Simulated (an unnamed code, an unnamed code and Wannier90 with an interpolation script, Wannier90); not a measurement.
# G0W0 band structure of CdTe (F-43m), part 2 of 3

Wanted: quasiparticle gap and band widths of CdTe (F-43m) over the whole zone.

unnamed code; LDA, Wannier functions and G0W0, plane waves, PAW. Known limits of the many-body steps: not at the basis limit; no spin-orbit coupling; coarse k mesh.

So far. Step 2 (LDA bands): The gap is direct, at Γ.

The database entry behind the starting cell differs from later determinations by our own check (an axis about 1.1 % short against later determinations), so it need not match the best structure at ambient conditions.

**4. Wannier functions by Wannier90 (Cd:5s Te:5p) on 12×12×12**

Localised functions give a small Hamiltonian that interpolates between mesh points at no cost.

This step: maximally localised Wannier functions from the overlaps of LDA states (plane waves, PAW).

w.win

```
num_iter = 1200
conv_tol = 1.0e-8
conv_window = 5
dis_num_iter = 4000
dis_conv_tol = 1.0e-8
dis_mix_ratio = 0.7
write_hr = true
use_ws_distance = false
num_print_cycles = 50
! dft wannier90 interface
! projections by site (counted from 0) and shell: 0 5S, 1 5P
! states of the run's bands (counted from 1): 1-22
num_bands = 22
num_wann  = 4
dis_win_min = 2.78
dis_win_max = 13.26
dis_froz_min = 2.78
dis_froz_max = 8.73
guiding_centres = true

begin unit_cell_cart
Ang
                      0.0                    3.205                    3.205
                    3.205                      0.0                    3.205
                    3.205                    3.205                      0.0
end unit_cell_cart

begin atoms_frac
Cd                       0.0                      0.0                      0.0
Te                      0.75                     0.75                     0.75
end atoms_frac

mp_grid = 12 12 12

[... the mesh's points ...]
```

The run is started by

```
> OMP_NUM_THREADS=1 mpirun -n 8 wannier90.x w > wannier90.x.log
```

Numbers of over 12 decimals in the logs are rounded to 6 here.

Log:

```text
TEM
                                    ------

                              Lattice Vectors (Ang)
                    a_1     0.000000   3.205000   3.205000
                    a_2     3.205000   0.000000   3.205000
                    a_3     3.205000   3.205000   0.000000

                   Unit Cell Volume:      65.84368  (Ang^3)

                        Reciprocal-Space Vectors (Ang^-1)
                    b_1    -0.980216   0.980216   0.980216
                    b_2     0.980216  -0.980216   0.980216
                    b_3     0.980216   0.980216  -0.980216

 *----------------------------------------------------------------------------*
 |   Site       Fractional Coordinate          Cartesian Coordinate (Ang)     |
 +----------------------------------------------------------------------------+
 | cd   1   0.00000   0.00000   0.00000   |    0.00000   0.00000   0.00000    |
 | te   1   0.75000   0.75000   0.75000   |    4.80750   4.80750   4.80750    |
 *----------------------------------------------------------------------------*
                                ------------
                                K-POINT GRID
                                ------------

             Grid size = 12 x 12 x 12      Total points = 1728

 *---------------------------------- MAIN ------------------------------------*
 |  Number of Wannier Functions               :                 4             |
 |  Number of Objective Wannier Functions     :                 4             |
 |  Number of input Bloch states              :                22             |
 |  Output verbosity (1=low, 5=high)          :                 1             |
 |  Timing Level (1=low, 5=high)              :                 1             |
 |  Optimisation (0=memory, 3=speed)          :                 3             |
 |  Length Unit                               :               Ang             |
 |  Post-processing setup (write *.nnkp)      :                 F             |
 |  Using Gamma-only branch of algorithms     :                 F             |
 *----------------------------------------------------------------------------*
 *------------------------------- WANNIERISE ---------------------------------*
 |  Total number of iterations                :              1200             |
 |  Number of CG steps before reset           :                 5             |
 |  Trial step length for line search         :             2.000             |
 |  Convergence tolerence                     :         0.100E-07             |
 |  Convergence window                        :                 5             |
 |  Iterations between writing output         :                50             |
 |  Iterations between backing up to disk     :               100             |
 |  Write r^2_nm to file                      :                 F             |
 |  Write xyz WF centres to file              :                 F             |
 |  Write on-site energies <0n|H|0n> to file  :                 F             |
 |  Use guiding centre to control phases      :                 T             |
 |  Use phases for initial projections        :                 F             |
 |  Iterations before starting guiding centres:                 0             |
 |  Iterations between using guiding centres  :                 1             |
 *----------------------------------------------------------------------------*
 *------------------------------- DISENTANGLE --------------------------------*
 |  Using band disentanglement                :                 T             |
 |  Total number of iterations                :              4000             |
 |  Mixing ratio                              :             0.700             |
 |  Convergence tolerence                     :         1.000E-08             |
 |  Convergence window                        :                 3             |
 *----------------------------------------------------------------------------*
 *-------------------------------- PLOTTING ----------------------------------*
 |  Plotting Hamiltonian in WF basis          :                 T             |
 *----------------------------------------------------------------------------*

 *---------------------------------- K-MESH ----------------------------------*
 +----------------------------------------------------------------------------+
 |                    Distance to Nearest-Neighbour Shells                    |
 |                    ------------------------------------                    |
 |          Shell             Distance (Ang^-1)          Multiplicity         |
 |          -----             -----------------          ------------         |
 |             1                   0.141482                      8            |
 |             2                   0.163369                      6            |
 |             3                   0.231039                     12            |
 |             4                   0.270917                     24            |
 |             5                   0.282964                      8            |
 |             6                   0.326739                      6            |
 |             7                   0.356055                     24            |
 |             8                   0.365305                     24            |
[...]
+----------------------------------------------------------------------------+
 |                              Energy  Windows                               |
 |                              ---------------                               |
 |                   Outer:    2.78000  to   13.26000  (eV)                   |
 |                   Inner:    2.78000  to    8.73000  (eV)                   |
 +----------------------------------------------------------------------------+
   Number of target bands to extract:    4

                   Unitarised projection of Wannier functions
                   ------------------------------------------
   A_mn = <psi_m|g_n> --> S = A.A^+ --> U = S^-1/2.A
   In dis_project... done
   Using an inner window (linner = T)
   In dis_proj_froz... done

                   Extraction of optimally-connected subspace
                   ------------------------------------------
 +---------------------------------------------------------------------+<-- DIS
 |  Iter     Omega_I(i-1)      Omega_I(i)      Delta (frac.)           |<-- DIS
 +---------------------------------------------------------------------+<-- DIS
       1      17.63045081      17.01657483       3.608E-02              <-- DIS
       2      17.12244290      16.78645820       2.002E-02              <-- DIS
       3      16.84653853      16.64787109       1.193E-02              <-- DIS
      50      16.32856234      16.32856558      -1.990E-07              <-- DIS
     100      16.32829021      16.32829228      -1.266E-07              <-- DIS
     150      16.32829058      16.32829074      -1.028E-08              <-- DIS

             <<<      Delta < 1.000E-08  over  3 iterations     >>>
             <<< Disentanglement convergence criteria satisfied >>>

        Final Omega_I    16.32829074 (Ang^2)

 +----------------------------------------------------------------------------+

 Writing checkpoint file w.chk... done

 *------------------------------- WANNIERISE ---------------------------------*
 +--------------------------------------------------------------------+<-- CONV
 | Iter  Delta Spread     RMS Gradient      Spread (Ang^2)      Time  |<-- CONV
 +--------------------------------------------------------------------+<-- CONV

 ------------------------------------------------------------------------------
 Initial State
  WF centre and spread    1  ( -0.000000, -0.000000, -0.000000 )     5.27972701
  WF centre and spread    2  (  4.807500,  4.807500,  4.807500 )     4.01390329
  WF centre and spread    3  (  4.807500,  4.807500,  4.807500 )     4.01390329
  WF centre and spread    4  (  4.807500,  4.807500,  4.807500 )     4.01390329
  Sum of centres and spreads ( 14.422500, 14.422500, 14.422500 )    17.32143687

      0     0.173E+02     0.0000000000       17.3214368669       0.57  <-- CONV
        O_D=      0.2892186 O_OD=      0.7039276 O_TOT=     17.3214369 <-- SPRD
 ------------------------------------------------------------------------------
 Cycle:      1
  WF centre and spread    1  ( -0.000000, -0.000000, -0.000000 )     5.22545006
  WF centre and spread    2  (  4.807500,  4.807500,  4.807500 )     4.00959531
  WF centre and spread    3  (  4.807500,  4.807500,  4.807500 )     4.00959531
  WF centre and spread    4  (  4.807500,  4.807500,  4.807500 )     4.00959531
  Sum of centres and spreads ( 14.422500, 14.422500, 14.422500 )    17.25423598

      1    -0.672E-01     0.1242883025       17.2542359772       0.58  <-- CONV
        O_D=      0.2634994 O_OD=      0.6624458 O_TOT=     17.2542360 <-- SPRD
 Delta: O_D= -0.2571913E-01 O_OD= -0.4148176E-01 O_TOT= -0.6720089E-01 <-- DLTA
 ------------------------------------------------------------------------------
 Cycle:     50
  WF centre and spread    1  ( -0.000000, -0.000000, -0.000000 )     5.44509842
  WF centre and spread    2  (  4.807500,  4.807500,  4.807500 )     3.91213031
  WF centre and spread    3  (  4.807500,  4.807500,  4.807500 )     3.91213031
  WF centre and spread    4  (  4.807500,  4.807500,  4.807500 )     3.91213031
  Sum of centres and spreads ( 14.422500, 14.422500, 14.422500 )    17.18148936

     50    -0.137E-10     0.0000612649       17.1814893618       1.02  <-- CONV
        O_D=      0.2588082 O_OD=      0.5943904 O_TOT=     17.1814894 <-- SPRD
 Delta: O_D=  0.2661131E-09 O_OD= -0.2798125E-09 O_TOT= -0.1369926E-10 <-- DLTA
 ------------------------------------------------------------------------------

             <<<     Delta < 1.000E-08  over  5 iterations     >>>
             <<< Wannierisation convergence criteria satisfied >>>

 Final State
  WF centre and spread    1  ( -0.000000, -0.000000, -0.000000 )     5.44511310
  WF centre and spread    2  (  4.807500,  4.807500,  4.807500 )     3.91212541
  WF centre and spread    3  (  4.807500,  4.807500,  4.807500 )     3.91212541
  WF centre and spread    4  (  4.807500,  4.807500,  4.807500 )     3.91212541
  Sum of centres and spreads ( 14.422500, 14.422500, 14.422500 )    17.18148934

         Spreads (Ang^2)       Omega I      =    16.328290742
        ================       Omega D      =     0.258809264
                               Omega OD     =     0.594389334
    Final Spread (Ang^2)       Omega Total  =    17.181489340
 ------------------------------------------------------------------------------

 Writing checkpoint file w.chk... done

 *---------------------------------------------------------------------------*
 |                               PLOTTING                                    |
 *---------------------------------------------------------------------------*

 All done: wannier90 exiting
```

This step gave:

```
gauge-invariant spread     : 16.33 Å²
diagonal spread            : 0.2588 Å²
off-diagonal spread        : 0.5944 Å²
total spread               : 17.18 Å²
disentanglement steps      : 153
r.m.s. interpolation error : 2.27e-4 eV
r.m.s. error near the gap  : 2.71e-4 eV
```

Near the gap the model misses directly solved bands by 0.3 meV r.m.s. and by 1 meV at most in the window tested. This tests the starting bands, not the corrections carried with them.

Wannier functions, by row:

| function | x (Å) | y (Å) | z (Å) | spread (Å²) | nearest atom | distance (Å) |
| --- | --- | --- | --- | --- | --- | --- |
| 1 | 0 | 0 | 0 | 5.445 | Cd1 | 0 |
| 2 | 4.808 | 4.808 | 4.808 | 3.912 | Te2 | 0 |
| 3 | 4.808 | 4.808 | 4.808 | 3.912 | Te2 | 0 |
| 4 | 4.808 | 4.808 | 4.808 | 3.912 | Te2 | 0 |

Frozen up to 1.11 eV; above it the model need not follow the bands. The electronic bands at the labelled points (eV, zero at the valence-band top):

| point | band 16 | band 17 | band 18 | band 19 |
| --- | --- | --- | --- | --- |
| Γ | 0.00 | 0.00 | 0.00 | 0.61 |
| halfway | -2.81 | -1.17 | -1.17 | 2.93 |
| X | -4.54 | -2.00 | -2.00 | 2.55 |
| halfway | -4.51 | -2.31 | -1.91 | 2.87 |
| U | -4.44 | -2.74 | -1.66 | 3.31 |
| jump to K | -4.44 | -2.74 | -1.66 | 3.31 |
| halfway | -3.18 | -1.61 | -0.48 | 2.85 |
| Γ | 0.00 | 0.00 | 0.00 | 0.61 |
| halfway | -2.88 | -0.46 | -0.46 | 1.96 |
| L | -4.69 | -0.83 | -0.83 | 1.67 |
| halfway | -4.48 | -2.22 | -1.36 | 3.15 |
| W | -4.42 | -2.48 | -2.37 | 4.27 |
| halfway | -4.48 | -2.25 | -2.20 | 3.23 |
| X | -4.54 | -2.00 | -2.00 | 2.55 |

The same for Kohn-Sham, solved directly:

| point | band 16 | band 17 | band 18 | band 19 |
| --- | --- | --- | --- | --- |
| Γ | 0.00 | 0.00 | 0.00 | 0.61 |
| X | -4.54 | -2.00 | -2.00 | 2.38 |
| U | -4.44 | -2.74 | -1.66 | 2.74 |
| K | -4.44 | -2.74 | -1.66 | 2.74 |
| Γ | 0.00 | 0.00 | 0.00 | 0.61 |
| L | -4.69 | -0.83 | -0.83 | 1.67 |
| W | -4.42 | -2.48 | -2.37 | 4.27 |
| X | -4.54 | -2.00 | -2.00 | 2.38 |

The first set of electronic bands as a text plot (rows in eV):

```
    4.1 |                                                +++
    3.7 |                                               +   +
    3.3 |                ++++++                       ++     +
    3.0 |      +++     ++      ++                    +        +
    2.6 |    ++   +++++          +                  +          ++
    2.2 |   +                     ++               +
    1.8 |  +                              +++++++++
    1.5 |                           +    +
    1.1 | +                          +  +
    0.7 |+                            ++
    0.3 |
    0.0 |**                       *********
   -0.4 | ***                   **  **  *  **
   -0.8 |    **              ***  **         *******
   -1.1 |  *   *            *    *  *    *         ***
   -1.5 |   *   **        **    *         *         * **
   -1.9 |         ********     *  **                 *  *      **
   -2.3 |    **        *     **            *          *  ******
   -2.6 |      *        *****    *                     *****
   -3.0 |                       *           *
   -3.4 |       *                            *
   -3.8 |        *             *              *
   -4.1 |         **        ***
   -4.5 |           ********                   ******************
         Γ           X  U|K            Γ         L        W     X
```

**5. G0W0 at every point of the mesh: 6×6×6 mesh, 302 empty bands, screening to 160 eV**

Now the one-shot GW correction: screening in the RPA, then the self-energy of the levels asked for.

This step: G0W0 on LDA, plane waves, PAW.

input.yaml

```yaml
crystal:
  lattice:
    - [0.0, 3.205, 3.205]
    - [3.205, 0.0, 3.205]
    - [3.205, 3.205, 0.0]
  atoms:
    - { symbol: Cd, position: [0.0, 0.0, 0.0] }
    - { symbol: Te, position: [0.75, 0.75, 0.75] }
kpoints:
  mp_grid: { grid: [6, 6, 6] }
hamiltonian:
  xc: lda
scf:
  occupations: { method: fixed }
gw:
  n_empty_bands: 302
  ecut_chi: 160.0
  qp_bands: [v3, c1]
  screening: { model: contour_deformation }
```

The run is started by

```
> dft run input.yaml --threads 12 --pin off --max-ram 22118MiB --backend cpu --events-out ev --progress --plain --runs-dir out
```

Log:

```text
[...]
Crystal: 2 atoms, lattice volume = 65.844 Å³
Basis set: ecut = 420 eV, 1243 PW (Γ)
Bands: 22, of which v1, the nominal top of the filled ones, is band 18 counted from 1 (17 counted from 0)
Symmetry: 24 space group operations
[...]
k-points: 16 of 216 (time reversal used)
[...]
SCF iter   1: F=—  HF=-14945.811238 eV  |F-HF|=—  |Δ(HF+E_count)|=         —  Δρ=6.51e-3  dr2=2.04e-2  ethr=1.77e-3  ⟨swp⟩=4.8  Hψ=1362  notcnv=0  defer=28
[...]
SCF iter   6: F=-14945.804168 eV  HF=-14945.804168 eV  |F-HF|=2.07e-8  |Δ(HF+E_count)|=   8.53e-8  Δρ=7.22e-6  dr2=2.30e-8  ethr=2.78e-10  ⟨swp⟩=5.8  Hψ=1347  notcnv=0
SCF 1 converged in 6 iterations: F = -14945.804168 eV  dr2 = 2.30e-8
[...]
G₀W₀ screening: q 1/16
[... further progress lines ...]
[...]
SCF converged after 6 iterations
Free energy (F): -14945.804168 eV
[...]
Internal energy: -14945.804168 eV  (E = F + TS)
E sigma→0 (E₀):  -14945.804168 eV
Fermi energy:    7.621043 eV
[...]
--- Band table (eV; the first three rows and the last of 16) ---
  k-point 0: bands = [... 14 lower, -0.4797, 7.6210, 7.6210, 7.6210, 8.2297, 12.1324, 12.1324, 12.1324]
  k-point 1: bands = [... 14 lower, -0.4812, 5.7673, 7.3737, 7.3737, 9.3721, 12.2379, 12.4875, 12.4875]
  k-point 2: bands = [... 14 lower, -0.3922, 3.8366, 6.9642, 6.9642, 9.4105, 12.7809, 12.7809, 13.7839]
  k-point 15: bands = [... 14 lower, 0.0998, 3.1671, 5.2531, 5.3324, 11.2479, 11.2847, 14.2504, 14.5387]
--- G₀W₀: contour deformation, 8 samples at zero and on the imaginary axis and 3 off it, 216 q-points, 302 empty bands' worth ---
  eigenvalues of the whole cell's RPA ε∞ on this k-mesh (on a slab, of 1 + 4πα/V) = 19.1183, 19.1183, 19.1183; static W/v taken at q = 0 is 0.052306
  bands read: the sum over 320 bands ends inside a degenerate multiplet in 2 slots, whose members it reads at an even weight; the widest, k=0: bands 320 to 321 (counted from 1) at 1/2 each
    ik  band        ε_KS         Σx   Σc(E_QP)       V_xc       Z   E_QP_lin       E_QP  E_QP is
     0    16      7.6210   -17.9947     1.1396   -16.4762  0.7391     7.2285     7.2422  root
     0    17      7.6210   -17.9947     1.1396   -16.4762  0.7391     7.2285     7.2422  root
     0    18      7.6210   -17.9947     1.1396   -16.4762  0.7391     7.2285     7.2422  root
     0    19      8.2297    -9.8304    -3.7740   -14.0034  0.7624     8.6444     8.6286  root
     1    16      5.7673   -16.8800     1.3694   -15.1727  0.7204     5.4185     5.4293  root
     1    17      7.3737   -17.6342     1.2099   -16.0317  0.7373     6.9657     6.9811  root
     1    18      7.3737   -17.6342     1.2099   -16.0317  0.7373     6.9657     6.9811  root
     1    19      9.3721    -9.8009    -3.7657   -13.9117  0.7547     9.7277     9.7172  root
     2    16      3.8366   -16.6831     2.4812   -13.7982  0.6788     3.4165     3.4329  root
     2    17      6.9642   -17.1699     1.3541   -15.3986  0.7334     6.5283     6.5470  root
     2    18      6.9642   -17.1699     1.3541   -15.3986  0.7334     6.5283     6.5470  root
     2    19      9.4105    -8.7110    -3.9172   -12.9943  0.7572     9.7892     9.7766  root
     3    16      2.9345   -15.5239     2.8770   -12.2427  0.6706     2.5144     2.5302  root
     3    17      6.7874   -16.9879     1.4173   -15.1430  0.7316     6.3396     6.3598  root
[...]
14    19     11.2855    -9.1647    -4.3943   -13.9517  0.7360    11.6946    11.6782  root
    15    16      3.1671   -16.4671     2.6929   -13.3827  0.6741     2.7606     2.7756  root
    15    17      5.2531   -15.9052     2.0325   -13.3997  0.7063     4.7495     4.7801  root
    15    18      5.3324   -15.0316     1.8600   -12.7091  0.7094     4.8417     4.8699  root
    15    19     11.2479    -6.6732    -3.9393   -10.8356  0.7517    11.4749    11.4710  root
```

Wall time 7.4 min (12 threads); peak memory 3.3 GiB.

This step gave:

| Item | Value |
| --- | --- |
| bands summed | 320 |
| RPA ε∞ on this mesh (eigenvalues) | 19.12, 19.12, 19.12 |
| plane waves in the screening matrix | 307 |
| q-points in the mesh | 216 |
| G0W0 gap on the mesh | 1.386 eV |
| k of the valence top | 0, 0, 0 |
| k of the conduction bottom | 0, 0, 0 |
| starting gap on the mesh | 0.6087 eV |
| Z at the valence top | 0.7391 |
| Z at the conduction bottom | 0.7624 |
| least direct G0W0 gap on the computed points | 1.386 eV |

The gap on the mesh goes from 0.61 eV to 1.39 eV, a correction of +0.78 eV. Between the two edge states, bare exchange in place of the xc potential would open the gap by 5.69 eV, and correlation takes back 4.91 eV.

(Continued in part 3 of 3.)

[Paths, hosts, dates, memory and timing lines, banners, echoed tables and standing remarks are left out of the program output.]

[Logs are printed without paths, hosts, clocks, repeated set-up lines and the standing remarks that a program may print on its own settings, such as how far it seeks lower states.]

[Runs of the session that timed out or met a known fault of the program may be left out.]

[Hosts, paths, dates, database ids (printed as entryN), source tags and the programs' standing remarks are cut or masked in the printed files.]
